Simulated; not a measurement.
# The vacancy V_O in SnO2 (P4_2/mnm) at charge −1, part 2 of 2

Aim: the structure, spin and electronic states of V_O in SnO2 (P4_2/mnm) with charge −1. The model is a cell of 72 host atoms with 1 O taken out.

Plane-wave PAW DFT, r2SCAN; relaxation and single points of a defect supercell at fixed charge in a uniform background.

So far: Starting point; Relaxation, r2SCAN.

## 2. Relaxation, r2SCAN (continued)

Level of this step: plane-wave PAW DFT, r2SCAN; relaxation of all atoms of a defect supercell at fixed charge in a uniform background; PAW set soft_1.

Step by step:

```csv
step,energy less that of the first step (eV),largest force component (eV/Å)
1,0.0000,1.6570
2,-1.0618,0.7656
3,-1.3161,0.1338
4,-1.3277,0.0984
5,-1.3331,0.0361
6,-1.3322,0.0537
7,-1.3341,0.0074
```

Relaxation step 6 was tried and not accepted.

The atoms that moved most (Å, from the sites as typed, ahead of the random displacement, the mean shift of all atoms taken out):

```csv
atom,dx,dy,dz,length
Sn25,-0.070,0.070,0.000,0.099
Sn67,-0.022,0.022,-0.042,0.052
O44,0.037,-0.036,0.000,0.052
Sn61,-0.020,0.020,0.041,0.050
O29,0.019,-0.033,0.022,0.044
O34,0.032,-0.019,-0.021,0.043
O50,-0.020,0.022,-0.031,0.043
O38,-0.021,0.019,0.031,0.042
```

The largest force component ends at 0.0074 eV/Å, within the tolerance of 0.02 eV/Å. The energy fell by 1.33 eV, counted from the randomly displaced start.

Neighbours of the ideal centre at the end:

```csv
atom,distance (Å)
Sn67,2.048
Sn61,2.049
Sn25,2.183
O44,2.707
O29,2.914
O34,2.915
O28,2.916
O35,2.918
O12,2.971
O70,2.973
O64,2.976
O18,2.977
```

## 3. Single point on the relaxed structure

The relaxed structure is kept and the sampling changed to a 2×2×2 shifted mesh. This run also reports how far each state near the gap is spread, and the spin density at the nuclei.

The sampling is now a 2×2×2 shifted mesh.

Contents of qm1_M1.point/input.yaml:

```yaml
crystal:
  checkpoint: "../qm1_M1.relax.run"
  host: checkpoint
total_charge: -1
basis:
  ecutwfc: 500
  xc_grid: 2
hamiltonian:
  xc: r2scan
  pseudopotentials: { kind: paw, paw: { folder: soft_1 } }
kpoints:
  mp_grid: { grid: [2, 2, 2], shift: [0.5, 0.5, 0.5] }
magnetization:
  spin_polarized: true
  initial_magnetization: 1
  spin_locking: { lock_magnetization: hard }
scf:
  occupations: { method: fermi_dirac, width: 0.01 }
  max_iter: 80
output:
  forces: true
  eigenvalues: true
  charged_corrections:
    epsilon: [4.6, 4.6, 4.91]
    static_epsilon: [13.48, 13.48, 10.42]
    defect_position: [0.402971, 0.597029, 0.5]
  eigenstates: { localisation: true }
  populations: true
  efg: {}
checkpoint:
  read: "../qm1_M1.relax.run"
  write: "../qm1_M1.point.run"
  compress: false
  write_wavefunctions: false
  write_every: 100000
```

Launch:

```
> dft run input.yaml --threads 4 --pin off --max-ram 15073MiB --backend cpu --events-out ev --progress --plain --runs-dir out
```

Numbers of over 12 decimals in the logs are rounded to 6 here.

The log of the run:

```text
[...]
crystal.checkpoint: the structure is that of <dir>, a `relax` run, at its step 7: its result, under r2scan at a charge of -1 e; 71 atoms read, 0 with a starting moment; crystal.structure_sha256 for this input is
Sn: output.efg is read without spin–orbit coupling, which moves field gradients at and beside such atoms by some per cent and up to a factor of two; PAW files take it under magnetization.noncollinear and magnetization.spin_orbit
[...]
Crystal: 71 atoms, lattice volume = 909.129 Å³
Basis set: ecut = 500 eV, 23095 PW (Γ), exchange–correlation on 144×144×144 points (8 copies of the dense FFT grid, shifted against one another)
Bands: 381, of which v1, the nominal top of the filled ones, is band 310 counted from 1 (309 counted from 0)
Symmetry: 1 space group operations
[...]
k-points: 4 of 8 (time reversal used)
[...]
Stability of the state it starts from, as read at its close in the collinear treatment: not read, because the mixer in use, unlike msr1, does not test its closes by its own steps (another_mixer); its run was given moments
Starting moments: Σ|m| = 1 μB on 71 of 71 sites; this step starts from the density that it was given
[...]
SCF iter  10: F=-171648.457012 eV  HF=-171648.457012 eV  |F-HF|=6.11e-9  |Δ(HF+E_count)|=   3.97e-8  Δρ=6.12e-7 (↑5.75e-7 ↓6.12e-7)  dr2=8.52e-9  dr2_τ=7.15e-11  dr2_m=2.70e-10  M=1.000 μB ∫|m|=1.052 μB  ethr=5.84e-12  ⟨swp⟩=4.0  Hψ=7894  notcnv=0
SCF 1 converged in 10 iterations: F = -171648.457012 eV  dr2 = 8.52e-9
[...]
this state was not tested for a lower state beside it, because the mixer in use, unlike msr1, does not test its closes by its own steps (another_mixer; see scf.mixing.algorithm and scf.lower_state_search)
SCF converged after 10 iterations
Magnetization: 1.0000 μB (310.0000 up, 309.0000 down)
Absolute magnetization: 1.0403 μB (∫|ρ↑−ρ↓|, with the PAW one-centre terms)
[...]
Per-site moments (μB) at R_I (Å): [(0.006672, 0.862505), (0.010353, 0.863394), (0.00707741, 0.862314), [... 68 left out ...]
Free energy (F): -171648.457012 eV
[...]
Internal energy: -171648.457012 eV  (E = F + TS)
E sigma→0 (E₀):  -171648.457012 eV
Fermi energy:    10.874484 (↑ 11.190010, ↓ 10.178270) eV
[...]
--- Forces (eV/Å), atoms counted from 1 ---
  atom   1  Sn     0.00185301     0.00763158    -0.00388756
  atom   2  Sn     0.00439127    -0.00252431     0.00001260
  [... 9 atoms left out ...]
  atom  12  O     -0.01925310    -0.03881245    -0.02512518
  [... 12 atoms left out ...]
  atom  25  Sn     0.05018759    -0.04915278    -0.00052025
  [... 2 atoms left out ...]
  atom  28  O     -0.04164498    -0.02120844    -0.05711268
  atom  29  O      0.02344842     0.04181381    -0.09392355
  [... 4 atoms left out ...]
  atom  34  O     -0.04051727    -0.02120166     0.09467521
  atom  35  O      0.02593585     0.04083459     0.05929871
  [... 8 atoms left out ...]
  atom  44  O     -0.01343338     0.00856225    -0.00038666
  [... 16 atoms left out ...]
  atom  61  Sn     0.01115574     0.01102240    -0.01125406
  [... 5 atoms left out ...]
  atom  67  Sn    -0.01145857    -0.01174191     0.01444629
  [... 2 atoms left out ...]
  atom  70  O      0.03704528     0.02129252     0.02456517
  [... 1 atom left out ...]
  max |Σ_I F_I| component: 1.96e-3 eV/Å
--- PAW observables at the nuclei: V_zz in 10²¹ V/m², potentials from the cell's mean, atoms counted from 1 ---
  [... 22 lines on atoms farther from the defect left out ...]
  atom  12  O  V_zz =   -10.754744   η = 0.1028   by run symmetry: allowed
            electrostatic potential = -626.174666 V   contact ρ = 2156.518147 e/Å³   contact ρ_s (e/Å³): all electrons +0.196497, valence +0.223035
  [... 24 lines on atoms farther from the defect left out ...]
  atom  25  Sn V_zz =    -7.996769   η = 0.5944   by run symmetry: allowed
[...]
atom  28  O  V_zz =   -10.701862   η = 0.1644   by run symmetry: allowed
[...]
atom  29  O  V_zz =   -10.701311   η = 0.1747   by run symmetry: allowed
[...]
atom  34  O  V_zz =   -10.700981   η = 0.1746   by run symmetry: allowed
[...]
atom  35  O  V_zz =   -10.705232   η = 0.1638   by run symmetry: allowed
[...]
atom  44  O  V_zz =   -10.950998   η = 0.0683   by run symmetry: allowed
[...]
atom  61  Sn V_zz =    -5.291412   η = 0.9755   by run symmetry: allowed
[...]
atom  67  Sn V_zz =    -5.303185   η = 0.9535   by run symmetry: allowed
[...]
atom  70  O  V_zz =   -10.749380   η = 0.1002   by run symmetry: allowed
[...]
F Makov-Payne    = n/a  (the rows are of the electrons' constant alone; dft place-levels tells what screens the charge)
[...]
--- Band table (eV; the first three rows and the last of 8) ---
[...]
[... further k-points left out ...]
--- Löwdin populations: 71 sites ---
  site symbol       q [e]    m [muB]
     0     Sn     12.2051     0.0195
     1     Sn     12.2068     0.0301
  [... 9 atoms left out ...]
    11      O      6.8527     0.0176
  [... 12 atoms left out ...]
    24     Sn     12.3631     0.0394
  [... 2 atoms left out ...]
    27      O      6.8476     0.0115
    28      O      6.8475     0.0116
  [... 4 atoms left out ...]
    33      O      6.8475     0.0116
    34      O      6.8476     0.0116
  [... 8 atoms left out ...]
    43      O      6.8530     0.0288
  [... 16 atoms left out ...]
    60     Sn     12.5279     0.0558
  [... 5 atoms left out ...]
    66     Sn     12.5309     0.0568
  [... 2 atoms left out ...]
    69      O      6.8527     0.0178
  [... 1 atom left out ...]
  spilling = 0.004967 (of n_electrons = 619.000000)
```

Wall time 6.5 min (4 threads of Arm Neoverse V2, shared host); peak memory 8.3 GiB.

The column dr2 measures how far the density is from self-consistency, as an energy; F and HF (Harris–Foulkes) agree once it is small.

Under r2SCAN at a 2×2×2 shifted mesh the largest force component on this structure is 0.09 eV/Å.

States next to the filling edge at the first k-point, on the run's own zero (eigenstates.tsv). The participation number counts the atoms that a state is spread over, of 71; bands count from 0.

```csv
spin,band,energy (eV),occupation,participation,largest share on,share
down,303,7.645,1.00,36.4,O50,0.05
down,304,7.707,1.00,30.8,O40,0.06
down,305,7.722,1.00,36.8,O18,0.04
down,306,7.757,1.00,35.4,O44,0.06
down,307,8.033,1.00,45.7,O50,0.03
down,308,9.473,1.00,15.3,Sn67,0.15
down,309,10.939,0.00,57.2,Sn67,0.05
down,310,11.576,0.00,18.0,Sn25,0.19
down,311,11.754,0.00,19.5,Sn61,0.14
down,312,12.494,0.00,60.4,Sn61,0.04
down,313,12.577,0.00,56.9,Sn2,0.05
up,304,7.691,1.00,31.0,O40,0.06
up,305,7.705,1.00,37.2,O50,0.04
up,306,7.740,1.00,36.0,O44,0.05
up,307,8.017,1.00,45.7,O50,0.03
up,308,9.324,1.00,14.7,Sn67,0.15
up,309,10.867,1.00,58.9,Sn67,0.04
up,310,11.513,0.00,18.0,Sn25,0.19
up,311,11.676,0.00,19.3,Sn61,0.14
up,312,12.441,0.00,60.8,Sn61,0.04
up,313,12.528,0.00,55.5,Sn2,0.05
up,314,12.640,0.00,52.7,Sn25,0.06
```

Under r2SCAN at the first k-point of a 2×2×2 shifted mesh, the highest filled state is spin up, spread over 59 of 71 atoms, and the lowest empty one, 0.07 eV above it, is spin down, spread over 57 of 71 atoms.

Valence electrons by atom (Löwdin), nearest atoms first, with the excess over far atoms of the same element, which can also hold differences between inequivalent host sites (the log counts sites from 0):

```csv
atom,distance from the centre (Å),electrons,excess
Sn67,2.05,12.531,0.327
Sn61,2.05,12.528,0.324
Sn25,2.18,12.363,0.159
O44,2.71,6.853,-0.005
O29,2.91,6.848,-0.010
O34,2.92,6.848,-0.010
O28,2.92,6.848,-0.010
O35,2.92,6.848,-0.010
```

The atoms' spheres hold 0.58 of the 1 μB, none over 0.03 μB.

Contact couplings A = (2/3) μ0 ge μB gN μN ρs / (2S h), for each element's most abundant magnetic isotope:

```csv
atom,isotope,distance from the centre (Å),contact spin density (e/Å³),A (MHz)
Sn2,119Sn,7.34,6.76,-1678.6
Sn25,119Sn,2.18,5.55,-1379.7
Sn8,119Sn,5.77,5.37,-1333.9
Sn14,119Sn,5.77,5.36,-1331.5
Sn37,119Sn,6.31,5.10,-1266.8
Sn20,119Sn,6.31,5.10,-1266.4
Sn19,119Sn,3.86,5.03,-1249.7
Sn30,119Sn,3.86,5.02,-1247.4
Sn48,119Sn,5.73,4.97,-1234.6
Sn36,119Sn,5.73,4.97,-1234.6
```

From the caveats of place-levels on the r2SCAN run of this state at a 2×2×2 shifted mesh, each cut to its opening words:

- charge −1 (1 μB): it parts from the run at its places by a charge that spreads by about 3.7 Å along one vector (1.7 Å or more is wide), by its potential at epsilon [4.6, 4.6, [...]
- charge −1 (1 μB): a band-filling correction moves a carrier to the host's band edge, which changes its energy by -1.416 eV
- charge −1 (1 μB): its displacements don't fall off away from the defect: farther atoms stand 0.017 Å off the host's places
- charge −1 (1 μB): flagged: stability check not made

## 4. Summary of results

| Item | Value |
| --- | --- |
| charge | −1 |
| total moment | 1.00 μB, locked in the input |
| energy gained in the first finished relaxation of this state as set up | 1.33 eV, from the randomly displaced start |
| largest displacement from the ideal sites | 0.10 Å |
| atoms nearest to the centre | Sn 2.05, Sn 2.05, Sn 2.18, O 2.71, O 2.91, O 2.92, O 2.92, O 2.92, O 2.97, O 2.97 Å |
| highest filled state at the first k-point | spin up, spread over 59 of 71 atoms |
| lowest empty state at the first k-point | 0.07 eV above it, spin down, spread over 57 of 71 atoms |

At charge −1 the cell relaxes by 1.33 eV from its start (a figure that depends in part on that start) in its first finished relaxation; after the last one (r2SCAN) atoms stand up to 0.10 Å from the ideal sites; at the first k-point the highest filled state is spread over 59 of 71 atoms and the lowest empty one lies 0.07 eV above it. place-levels (r2SCAN) holds charge −1 at 1 μB, and puts (0/−1) at 1.33 eV (with band filling) (no change of the lowest state) above the valence top, with a gap of 1.30 eV. The energy fell by 1.334 eV from the randomly displaced start; against the sites as typed, Sn25 ends farthest off, by 0.10 Å, once the mean shift is taken out. Against a neutral run at the same places, place-levels reads the difference in charge as wide (3.66 Å where it is widest against the cell, wide from 1.69 Å); the carrier so read can be that of either run. Under r2SCAN at a 2×2×2 shifted mesh, the place-levels run that reads this state adds a band-filling term of -1.42 eV, which it does where it finds carriers beyond a band edge of the host. Under r2SCAN the spin or a carrier reads as spread out; as far as it is, those hyperfine couplings shrink as the cell grows and aren't those of a centre alone. Keep in mind: r2SCAN makes the gap too small and tends to spread out bound carriers; spin–orbit coupling, which can matter with heavy atoms, is left out.

[Logs are printed without paths, hosts, clocks, repeated set-up lines and the standing remarks that a program may print on its own settings, such as how far it seeks lower states.]

[Hosts, paths, dates, database ids (printed as entryN), source tags and the programs' standing remarks are cut or masked in the printed files.]

[A defect's name tells the site on which it was built; relaxed atoms can leave that site.]

[For some hosts the program warned that the k-mesh of the response run may be too coarse for force constants and the static dielectric constant; such warnings are not shown here.]
